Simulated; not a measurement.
## Lattice dynamics of CsH (Pm-3m)

How does CsH (Pm-3m) vibrate, and is this structure a minimum?

Program: an electronic-structure code. Level of theory: DFT LDA, scalar-relativistic, plane waves, PAW. Results are calculated unless marked as measured.

Most raw output is cut from this account.

## 1. The starting structure

Symmetry: Pm-3m, No. 221, cubic system. The conventional cell has a = 3.818 Å, b = 3.818 Å, c = 3.818 Å, α = 90.00°, β = 90.00°, γ = 90.00°. Nearest to Cs lie 8 H at 3.31 Å. Nearest to H lie 8 Cs at 3.31 Å. Farther neighbours are not listed.

## 2. Relaxation, k-mesh 6×6×6

Harmonic phonons are second derivatives at a point where the forces vanish, and they are wanted at zero stress, so atoms and cell are relaxed first.

input.yaml reads:

```yaml
crystal:
  lattice:
    - [3.81840854, 0.0, 0.0]
    - [0.0, 3.81840854, 0.0]
    - [0.0, 0.0, 3.81840854]
  atoms:
    - { symbol: Cs, position: [0.0, 0.0, 0.0] }
    - { symbol: H, position: [0.5, 0.5, 0.5] }
kpoints:
  mp_grid: { grid: [6, 6, 6] }
hamiltonian:
  xc: lda
scf:
  occupations: { method: gaussian, width: 0.02 }
output:
  forces: true
  stress: true
  eigenvalues: true
  write_density: true
  write_potential: true
  elf: true
  volumetric_format: npy
relax:
  adjacent_minimum: "off"
  f_tol: 0.005
  max_steps: 80
  cell: { stress_tol: 0.05 }
```

Run with:

```console
$ dft run input.yaml --threads 4 --pin off --max-ram 7168MiB --backend cpu --events-out ev --progress --plain --runs-dir out
```

Wall time 2.1 s (4 threads of Arm Neoverse V1, shared host); peak memory 0.3 GiB; 6.1 s of CPU time.

Relaxation path:

| step | energy less that of the first step (eV) | largest force component (eV/Å) | pressure (GPa) | volume (Å³) |
| --- | --- | --- | --- | --- |
| 1 | 0.0000 | 0.0000 | -1.94 | 55.67 |
| 2 | -0.0393 | 0.0000 | -1.12 | 51.71 |
| 3 | -0.0517 | 0.0000 | 0.45 | 47.12 |
| 4 | -0.0530 | 0.0000 | 0.01 | 48.18 |
| 5* | -0.0522 | 0.0000 | 0.00 | 48.18 |

Relaxation steps marked * repeat the geometry before them on a plane-wave basis chosen anew for their cell, so energy and pressure can jump there.

Forces are held to the 48 operations that the run works with; a distortion that breaks them can't arise in this run.

| conventional cell, symmetrised | before | after | change |
| --- | --- | --- | --- |
| a (Å) | 3.818 | 3.639 | -4.7 % |
| b (Å) | 3.818 | 3.639 | -4.7 % |
| c (Å) | 3.818 | 3.639 | -4.7 % |
| volume (Å³/atom) | 27.84 | 24.09 | -13.5 % |

Final coordinates:

```
Cs H
1.0
     3.63868    0.00000    0.00000
     0.00000    3.63868    0.00000
     0.00000    0.00000    3.63868
Cs H
1 1
Direct
  0.00000 0.00000 0.00000
  0.50000 0.50000 0.50000
```

Numbers from this step:

```
pressure           : -0.003466 GPa
gap on the k-mesh  : 2.419 eV
volume per atom    : 24.09 Å³
direct gap on mesh : 2.419 eV
```

Electrostatic potential energy in the ac plane at fractional y = 0.000, with atoms of Cs within 0.2 Å of it. With pseudopotentials it is smooth inside the atoms' cores, unlike the true potential.

Values in eV, 14 rows by 14 columns, each cell a mean:
```
-15 -17 -20 -18  -8   2   5   6   5   0 -10 -20 -19 -16
-19 -20 -20 -14  -4   3   6   6   5   2  -6 -17 -20 -19
-20 -20 -16  -7   1   5   7   7   6   4   0 -10 -17 -20
-12 -10  -4   2   5   7   8   8   8   6   4   0  -6 -10
 -1   1   3   5   7   8   9   9   8   8   6   4   2   0
  4   5   6   7   8   9   9   9   9   8   8   6   5   5
  6   6   7   7   8   9   9   9   9   9   8   7   6   6
  5   5   6   7   8   9   9   9   9   9   8   7   6   5
  1   2   4   6   7   8   9   9   9   8   7   5   3   2
 -9  -7  -2   2   5   7   8   8   8   7   5   1  -4  -8
-19 -18 -13  -4   2   6   7   7   7   5   2  -7 -14 -18
-19 -20 -20 -13  -2   4   6   7   6   3  -4 -16 -20 -20
-16 -18 -20 -18  -7   2   5   6   5   1 -10 -20 -20 -17
-14 -16 -19 -19  -9   1   5   6   4  -1 -12 -20 -19 -15
```
Columns run along a (3.6 Å; values clipped at the 3rd and 97th percentile), rows up along c (3.6 Å). Atoms in or near the plane, at fractional coordinates: Cs at (0.00, 0.00).

ELF in the ac plane at fractional y = 0.000, with atoms of Cs within 0.2 Å of it. It is the smooth field of the valence electrons, not physical close to the nuclei.

Ten even steps from '0' (0.02) to '9' (0.88), each cell a mean:
```
02799610279961
56999510269986
99997300148999
99974100025899
87631000002467
32100000000122
00000000000000
11000000000011
76521000001356
99863100014799
99996200037999
67998500169997
13799610279962
01699710389950
```
Columns run along a (3.6 Å), rows up along c (3.6 Å). Atoms in or near the plane, at fractional coordinates: Cs at (0.00, 0.00).

Valence density in the ac plane at fractional y = 0.000, with atoms of Cs within 0.2 Å of it. It is the smooth field of the valence electrons, not physical close to the nuclei.

Ten even steps from '0' (0.0 e/Å³) to '9' (1.1 e/Å³), each cell a mean:
```
25984100025984
79973100014898
99742000012589
65421000001245
22100000000112
00000000000000
00000000000000
00000000000000
21100000000011
54310000001234
98631000002478
89963100014799
36984100025995
03895200026972
```
Columns run along a (3.6 Å), rows up along c (3.6 Å). Atoms in or near the plane, at fractional coordinates: Cs at (0.00, 0.00).

In this step the volume went from 27.84 to 24.09 Å³/atom.

## 3. Relaxation, k-mesh 8×8×8

The relaxation is repeated from its end, on the mesh and smearing that suit the cell and gap now reached.

input.yaml, the sections that differ from step 2:

```yaml
crystal:
  lattice:
    - [3.6386772484, 0.0, 0.0]
    - [0.0, 3.6386772484, 0.0]
    - [0.0, 0.0, 3.6386772484]
  atoms:
    - { symbol: Cs, position: [0.0, 0.0, 0.0] }
    - { symbol: H, position: [0.5, 0.5, 0.5] }
kpoints:
  mp_grid: { grid: [8, 8, 8] }
output:
  forces: true
  stress: true
  eigenvalues: true
# hamiltonian, scf, relax: as in step 2
```

The job ended after 1.2 s (4 threads; peak memory 0.3 GiB).

Little changed from the start: no atom moved by 0.005 Å and no cell edge by 0.1 %.

This step gave:

* pressure: -0.004533 GPa
* gap on the k-mesh: 2.420 eV
* direct gap on mesh: 2.420 eV

In this step the volume went from 24.09 to 24.09 Å³/atom.

## 4. Relaxing to small forces for the phonons

Phonons need a cell at rest on their own settings, so the relaxation is repeated with tight tolerances on forces and stress, using the mesh and the filling of the phonon run that follows.

input.yaml, the sections that differ from step 3:

```yaml
scf:
  occupations: { method: fixed }
relax:
  adjacent_minimum: "off"
  f_tol: 0.001
  max_steps: 60
  cell: { stress_tol: 0.01 }
# crystal, kpoints, hamiltonian, output: as in step 3
```

Wall time 1 s (4 threads); peak memory 0.3 GiB.

Little changed from the start: no atom moved by 0.005 Å and no cell edge by 0.1 %.

Numbers from this step:

* pressure: -0.004531 GPa

The forces vanish by symmetry and the pressure is -0.005 GPa, within the tolerances set. The cell now holds 24.09 Å³/atom.

## 5. Modes at Γ

The zone centre comes first: it holds the modes that light can see, as far as symmetry allows. The response to a homogeneous field gives the Born charges and the dielectric tensor, and its change with displacement the Raman tensors.

input.yaml, the sections that differ from step 4:

```yaml
output:
  eigenvalues: true
phonons:
  method: dfpt
  dielectric: true
  rigid_motions: translations
  raman: true
# crystal, kpoints, hamiltonian, scf: as in step 4
# relax: removed
```

The job ended after 22 s (4 threads; peak memory 0.53 GiB).

This step gave:

| Property | Result |
| --- | --- |
| sum-rule residual before enforcement | 2.41e-5 eV/Å² |
| miss of the charge sum rule | 5.21e-5 e |
| estimated error of the dielectric tensor | 0.01013 |
| estimated error of the Born charges | 0.009376 e |
| point group | m-3m |
| highest optical mode at the zone centre (no LO-TO term) | 416.0 cm⁻¹ |
| lowest optical zone-centre mode | 416.0 cm⁻¹ |
| mean high-frequency dielectric constant | 4.202 |
| largest Born charge (third of the trace) | 1.165 e |
| mean static dielectric constant | 12.21 |
| top of the zone-centre spectrum with the field | 709.1 cm⁻¹ |

Without the LO-TO term. Patterns of degenerate modes are one choice out of their space. Modes at Γ, with each element's share of the kinetic energy:

| mode | frequency (cm⁻¹) | symmetry | Cs % | H % |
| --- | --- | --- | --- | --- |
| 1 | 0.0 | acoustic | 99 | 1 |
| 2 | 0.0 | acoustic | 99 | 1 |
| 3 | 0.0 | acoustic | 99 | 1 |
| 4 | 416.0 | T1u | 1 | 99 |
| 5 | 416.0 | T1u | 1 | 99 |
| 6 | 416.0 | T1u | 1 | 99 |

Displacements in mode 6 (416.0 cm⁻¹), the largest set to 1:
```
Cs1  0.00  0.00 -0.01
H2   0.00  0.06  1.00
```

Optical modes at the zone centre, without and with the macroscopic field of the longitudinal modes; each column is sorted by frequency, so a row need not hold one and the same mode. Modes with and without the field, by row:

| rank among optical modes | no field (cm⁻¹) | q along (1, 0, 0) (cm⁻¹) |
| --- | --- | --- |
| 1 | 416 | 416 |
| 2 | 416 | 416 |
| 3 | 416 | 709.1 |

Born charge (rows field, columns displacement) (e), principal values of the symmetric part by kind of site:

| atom | atoms with these values | low | middle | high | mean |
| --- | --- | --- | --- | --- | --- |
| Cs1 | 1 | 1.16 | 1.16 | 1.16 | 1.16 |
| H2 | 1 | -1.16 | -1.16 | -1.16 | -1.16 |

In full for Cs1:

```
1.16 0.00 0.00
0.00 1.16 0.00
0.00 0.00 1.16
```

High-frequency dielectric tensor:

```
4.20 0.00 0.00
0.00 4.20 0.00
0.00 0.00 4.20
```

Static dielectric tensor (ions relaxed, fixed cell):

```
12.21  0.00  0.00
 0.00 12.21  0.00
 0.00  0.00 12.21
```

Transverse modes. Lines of the infrared spectrum (strongest = 100):

| position (cm⁻¹) | label | relative intensity |
| --- | --- | --- |
| 416 | T1u | 100 |

Before it was imposed, the acoustic sum rule was missed by 2.4e-5 eV/Å² and the charge sum rule by 5.2e-5 e. Small misses are needed for a sound result but don't prove that mesh and cutoff are converged. The lowest optical mode is real, 416 cm⁻¹.

The log warns of the k mesh: “the force constants stand on the 8×8×8 k-mesh, whose period is 13.39 times the interband length at k = (-0.5000, -0.5000, -0.5000), direct gap 2.420 eV, under 14: take them and everything formed from them as unconverged”.

## 6. Phonons on a q mesh

Stability and thermal properties need the whole zone. Linear response on a 4×4×4 q mesh gives force constants as far as a supercell of that size would, and the tensors from the zone-centre run are typed in so that the long-range dipole term is interpolated apart.

input.yaml, the sections that differ from step 5:

```yaml
phonons:
  method: dfpt
  qmesh: [4, 4, 4]
  temperatures: { t_max: 1000, t_step: 50 }
  qpath:
    path:
      - [[0.0, 0.0, 0.0], [0.0, 0.5, 0.0], [0.5, 0.5, 0.0], [0.0, 0.0, 0.0], [0.5, 0.5, 0.5], [0.0, 0.5, 0.0]]
      - [[0.5, 0.5, 0.5], [0.5, 0.5, 0.0]]
    npoints: 10
  non_analytic_term:
    high_frequency_dielectric_tensor: [[4.2018, 0.0, 0.0], [0.0, 4.2018, 0.0], [0.0, 0.0, 4.2018]]
    born_effective_charges:
      - { species: Cs, tensor: [[1.1649, 0.0, 0.0], [0.0, 1.1649, 0.0], [0.0, 0.0, 1.1649]] }
      - { species: H, tensor: [[-1.1649, 0.0, 0.0], [0.0, -1.1649, 0.0], [0.0, 0.0, -1.1649]] }
    source: "zone-centre run at this cell"
# crystal, kpoints, hamiltonian, scf, output: as in step 5
```

Wall time 61 s (4 threads); peak memory 0.62 GiB; 3.9 min of CPU time.

Numbers from this step:

* sum-rule residual before enforcement: 1.67e-5 eV/Å²
* lowest frequency on the path: 0 cm⁻¹
* highest frequency on the path or at a solved wavevector: 722.3 cm⁻¹
* mean frequency: 294.5 cm⁻¹
* Debye temperature (second moment): 704 K
* logarithmic mean frequency: 173.9 cm⁻¹
* lowest mode on the q mesh (acoustic modes at Γ apart): 26.11 cm⁻¹
* zero-point energy per atom: 54.77 meV
* heat capacity at 300 K: 19.90 J/(mol atoms K)
* vibrational entropy at 300 K: 32.41 J/(mol atoms K)
* edges of the widest gap between branches, on path and mesh: 96.5, 404.1 cm⁻¹

Frequencies (cm⁻¹) solved at each irreducible wavevector; negative means imaginary. Frequencies by wavevector, by row:

| q in reciprocal lattice units | star | mode 1 | mode 2 | mode 3 | mode 4 | mode 5 | mode 6 |
| --- | --- | --- | --- | --- | --- | --- | --- |
| 0 0 0 | 1 | 0 | 0 | 0 | 416 | 416 | 416 |
| 0 0 0.25 | 6 | 26.1 | 26.1 | 68.7 | 460.5 | 460.5 | 716.7 |
| 0 0 -0.5 | 3 | 31.9 | 31.9 | 96.5 | 497.4 | 497.4 | 722.3 |
| 0 0.25 0.25 | 12 | 28.7 | 63.3 | 73 | 458.9 | 464.1 | 654.5 |
| 0 0.25 -0.5 | 12 | 30.2 | 66.2 | 91.9 | 455.4 | 494.1 | 617.5 |
| 0 -0.5 -0.5 | 3 | 28 | 86.4 | 86.4 | 404.1 | 493.1 | 493.1 |
| 0.25 0.25 0.25 | 8 | 63.1 | 63.1 | 71.9 | 499.8 | 499.8 | 585 |
| 0.25 0.25 -0.5 | 12 | 61.8 | 65.7 | 87.9 | 463.5 | 532.6 | 575.6 |
| 0.25 -0.5 -0.5 | 6 | 61.2 | 83.3 | 83.3 | 510.9 | 535.6 | 535.6 |
| -0.5 -0.5 -0.5 | 1 | 79.9 | 79.9 | 79.9 | 572.5 | 572.5 | 572.5 |

Interpolated from a 4×4×4 q mesh, with the LO-TO term (at Γ the limit along the path; where Γ stands inside the path, tables give the limit on arrival). Phonon branches along the path, in cm⁻¹:

| point | branch 1 | branch 2 | branch 3 | branch 4 | branch 5 | branch 6 |
| --- | --- | --- | --- | --- | --- | --- |
| Γ | 0 | 0 | 0 | 416 | 416 | 709 |
| halfway | 26 | 26 | 69 | 460 | 460 | 717 |
| X | 32 | 32 | 96 | 497 | 497 | 722 |
| halfway | 30 | 66 | 92 | 455 | 494 | 618 |
| M | 28 | 86 | 86 | 404 | 493 | 493 |
| halfway | 29 | 63 | 73 | 459 | 464 | 654 |
| Γ | 0 | 0 | 0 | 416 | 416 | 709 |
| halfway | 63 | 63 | 72 | 500 | 500 | 585 |
| R | 80 | 80 | 80 | 572 | 572 | 572 |
| halfway | 62 | 66 | 88 | 464 | 533 | 576 |
| X | 32 | 32 | 96 | 497 | 497 | 722 |
| jump to R | 80 | 80 | 80 | 572 | 572 | 572 |
| halfway | 61 | 83 | 83 | 511 | 536 | 536 |
| M | 28 | 86 | 86 | 404 | 493 | 493 |

Tetrahedra on a 20×20×20 mesh, mean over bins of 10 cm-1. Interpolated from a 4×4×4 q mesh. Table of phonon density of states by wavenumber; read off at these points:

wavenumber (cm⁻¹), phonon density of states (1/cm⁻¹/cell) and a bar:
```
        5     0.0002 
       35     0.0497 #####################
       75     0.0490 #####################
       85     0.0703 ##############################
      105     0.0000 
      145     0.0000 
      175     0.0000 
      215     0.0000 
      245     0.0000 
      275     0.0000 
      315     0.0000 
      345     0.0000 
      385     0.0000 
      415     0.0014 #
      455     0.0213 #########
      465     0.0332 ##############
      485     0.0207 #########
      495     0.0290 ############
      515     0.0122 #####
      555     0.0155 #######
      585     0.0044 ##
      625     0.0041 ##
      655     0.0042 ##
      695     0.0051 ##
      725     0.0001
```

The partial phonon density of states has structure finer than the step of the table below, so its rows give means over 25 cm⁻¹, whole bins alone (the curve runs from -10 to 754 cm⁻¹). Peaks (cm⁻¹: height): Cs 33.2: 0.0401, 81.3: 0.0625; H 465.6: 0.0295, 494.4: 0.0258, 556.9: 0.0150, 705.8: 0.00625.

Phonopy on the run's constants, 15x15x15 mesh, Gaussian sigma 5.5 cm-1. Interpolated from a 4×4×4 q mesh. Table of partial phonon density of states by wavenumber; means over each step; values in 1/cm⁻¹/cell:

| wavenumber (cm⁻¹) | Cs | H |
| --- | --- | --- |
| 25 | 0.0214 | 3.0e-5 |
| 50 | 0.0343 | 3.3e-5 |
| 75 | 0.0493 | 2.8e-5 |
| 100 | 0.0146 | 3.0e-6 |
| 125 | 4.3e-6 | 0 |
| 150 | 0 | 0 |
| 175 | 0 | 0 |
| 200 | 0 | 0 |
| 225 | 0 | 0 |
| 250 | 0 | 0 |
| 275 | 0 | 0 |
| 300 | 0 | 0 |
| 325 | 0 | 0 |
| 350 | 0 | 0 |
| 375 | 0 | 0 |
| 400 | 0 | 3.1e-4 |
| 425 | 8.2e-6 | 0.00398 |
| 450 | 2.5e-5 | 0.0171 |
| 475 | 1.8e-5 | 0.0250 |
| 500 | 3.7e-6 | 0.0209 |
| 525 | 0 | 0.0106 |
| 550 | 0 | 0.0121 |
| 575 | 0 | 0.00624 |
| 600 | 0 | 0.00458 |
| 625 | 7.6e-7 | 0.00359 |
| 650 | 7.9e-6 | 0.00454 |
| 675 | 1.0e-5 | 0.00424 |
| 700 | 1.5e-5 | 0.00528 |
| 725 | 2.7e-6 | 0.00137 |

Second derivatives of the energy by pair, one row for each kind of neighbour of each atom listed. Each entry sums the pair over the periodic images of the supercell that the q mesh stands for, and in a polar crystal it holds the long-range dipole part too. Force constants by pair, by row:

| atom | neighbour | distance (Å) | third of the trace (eV/Å²) | along the pair's line (eV/Å²) |
| --- | --- | --- | --- | --- |
| Cs1 | itself | 0 | 2.22 | – |
| Cs1 | H | 3.151 | -0.1217 | -0.0981 |
| Cs1 | Cs | 3.639 | -0.1811 | -0.8136 |
| Cs1 | Cs | 5.146 | -0.0154 | -0.1084 |
| Cs1 | H | 6.034 | 0.006 | 0.0515 |
| Cs1 | Cs | 6.302 | -0.0051 | -0.0457 |
| Cs1 | Cs | 7.277 | -0.0249 | -0.0839 |
| H2 | itself | 0 | 1.043 | – |
| H2 | Cs | 3.151 | -0.1217 | -0.0981 |
| H2 | H | 3.639 | 0.0076 | -0.115 |
| H2 | H | 5.146 | 8.00e-4 | -0.052 |
| H2 | Cs | 6.034 | 0.006 | 0.0515 |
| H2 | H | 6.302 | -0.0303 | -0.0955 |
| H2 | H | 7.277 | -0.0017 | -0.0375 |

Harmonic thermodynamic functions per atom, from the density of states. Interpolated from a 4×4×4 q mesh. Thermodynamic functions, by row:

| T (K) | F_vib (meV/atom) | S (J/mol-atom/K) | C_V (J/mol-atom/K) |
| --- | --- | --- | --- |
| 0 | 54.77 | 0 | 0 |
| 50 | 53.22 | 7.762 | 9.501 |
| 100 | 47.1 | 15.28 | 12.06 |
| 200 | 25.93 | 25 | 16.59 |
| 300 | -3.97 | 32.41 | 19.9 |
| 400 | -40.78 | 38.42 | 21.72 |
| 500 | -83.24 | 43.38 | 22.75 |
| 600 | -130.4 | 47.59 | 23.36 |
| 700 | -181.7 | 51.22 | 23.76 |
| 800 | -236.5 | 54.41 | 24.02 |
| 900 | -294.4 | 57.25 | 24.21 |
| 1000 | -355.1 | 59.81 | 24.34 |

Harmonic mean-square displacement, third of the trace. Interpolated from a 4×4×4 q mesh. Mean square displacements, by row:

| T (K) | Cs1 U_eq (Å²) | H2 U_eq (Å²) |
| --- | --- | --- |
| 0 | 0.00238 | 0.03264 |
| 100 | 0.00797 | 0.03401 |
| 300 | 0.02312 | 0.04347 |
| 600 | 0.04609 | 0.06921 |

Symmetry leaves 10 wavevectors to solve. The lowest mode among them, the acoustic zeros apart, lies at q = (0, 0, 0.25) and is real, 26.1 cm⁻¹.

## 7. Another isotope

An isotope changes the mass and not the force constants, so no new electronic calculation is needed; the shifts show which modes move this element.

The same force constants with the mass of H changed from 1.008 to 2.014 u (phonopy, no LO-TO term). Both lists are sorted by frequency; levels can cross, so a row need not hold one and the same mode. Modes under 3 cm⁻¹ are left out. Isotope shifts, by row:

| q | rank | natural mass (cm⁻¹) | changed mass (cm⁻¹) |
| --- | --- | --- | --- |
| 0 0 0 | 4 | 416 | 295.4 |
| 0 0 0 | 5 | 416 | 295.4 |
| 0 0 0 | 6 | 416 | 295.4 |
| 0 0 0.25 | 1 | 26.11 | 26.08 |
| 0 0 0.25 | 2 | 26.11 | 26.08 |
| 0 0 0.25 | 3 | 68.66 | 68.53 |
| 0 0 0.25 | 4 | 460.5 | 326.2 |
| 0 0 0.25 | 5 | 460.5 | 326.2 |
| 0 0 0.25 | 6 | 716.7 | 508 |
| 0 0 -0.5 | 1 | 31.91 | 31.91 |
| 0 0 -0.5 | 2 | 31.91 | 31.91 |
| 0 0 -0.5 | 3 | 96.52 | 96.52 |
| 0 0 -0.5 | 4 | 497.4 | 351.9 |
| 0 0 -0.5 | 5 | 497.4 | 351.9 |
| 0 0 -0.5 | 6 | 722.3 | 511 |
| 0 0.25 0.25 | 1 | 28.68 | 28.66 |
| 0 0.25 0.25 | 2 | 63.32 | 63.27 |
| 0 0.25 0.25 | 3 | 73.01 | 72.93 |
| 0 0.25 0.25 | 4 | 458.9 | 324.9 |
| 0 0.25 0.25 | 5 | 464.1 | 328.6 |
| 0 0.25 0.25 | 6 | 654.5 | 463.5 |

A mode of this element alone would shift by -29.26 %. The highest zone-centre frequency without the field goes from 416.0 to 295.4 cm⁻¹ (-29.0 %). The product of the frequency ratios over all optical modes at Γ is 0.358; the product rule, (m/m′)^(3k/2) (M′/M)^(3/2) with k = 1 such atoms and M the mass of the cell, gives 0.358.

## 8. What came out

```
space group after relaxation (within 0.01 Å)            : Pm-3m
volume per atom                                         : 24.1 Å³
gap on the k-mesh                                       : 2.42 eV
highest optical mode at the zone centre (no LO-TO term) : 416 cm⁻¹
top of the zone-centre spectrum with the field          : 709 cm⁻¹
lowest optical zone-centre mode                         : 416 cm⁻¹
mean high-frequency dielectric constant                 : 4.20
mean static dielectric constant                         : 12.2
largest Born charge (third of the trace)                : 1.16 e
lowest mode on the q mesh (acoustic modes at Γ apart)   : 26.1 cm⁻¹
highest frequency on the path or at a solved wavevector : 722 cm⁻¹
zero-point energy per atom                              : 54.8 meV
heat capacity at 300 K                                  : 19.9 J/(mol atoms K)
vibrational entropy at 300 K                            : 32.4 J/(mol atoms K)
Debye temperature (second moment)                       : 704 K
imaginary modes on the 4×4×4 q mesh                     : none
```

**Reading.** The structure is a minimum as far as tested: no mode is imaginary at the 10 irreducible wavevectors of the 4×4×4 mesh, and the softest away from the acoustic zeros lies at 26 cm⁻¹. Without the field, the optical modes at Γ form one degenerate level at 416 cm⁻¹. The highest mode in this list at Γ, 416.0 cm⁻¹, is mostly motion of H (99 % of the kinetic energy). With the macroscopic field of the longitudinal modes the top of the zone-centre spectrum lies at 709 cm⁻¹, against 416 cm⁻¹ without it. Lattice motion raises the mean dielectric constant from 4.202 to 12.21. The strongest infrared line is at 416 cm⁻¹. No mode is Raman active to first order. On the path and the mesh, the widest gap between branches runs from 96 to 404 cm⁻¹. With the field response the log warns that the k mesh is coarse for the force constants too, so the frequencies may not be converged. Spin-orbit coupling is left out, which can matter for the heavy elements here. These are harmonic frequencies at zero temperature: anharmonic shifts, linewidths and thermal expansion are left out.

[Logs are printed without paths, hosts, clocks, repeated set-up lines and the standing remarks that a program may print on its own settings, such as how far it seeks lower states.]

[Hosts, paths, dates, database ids (printed as entryN), source tags and the programs' standing remarks are cut or masked in the printed files.]
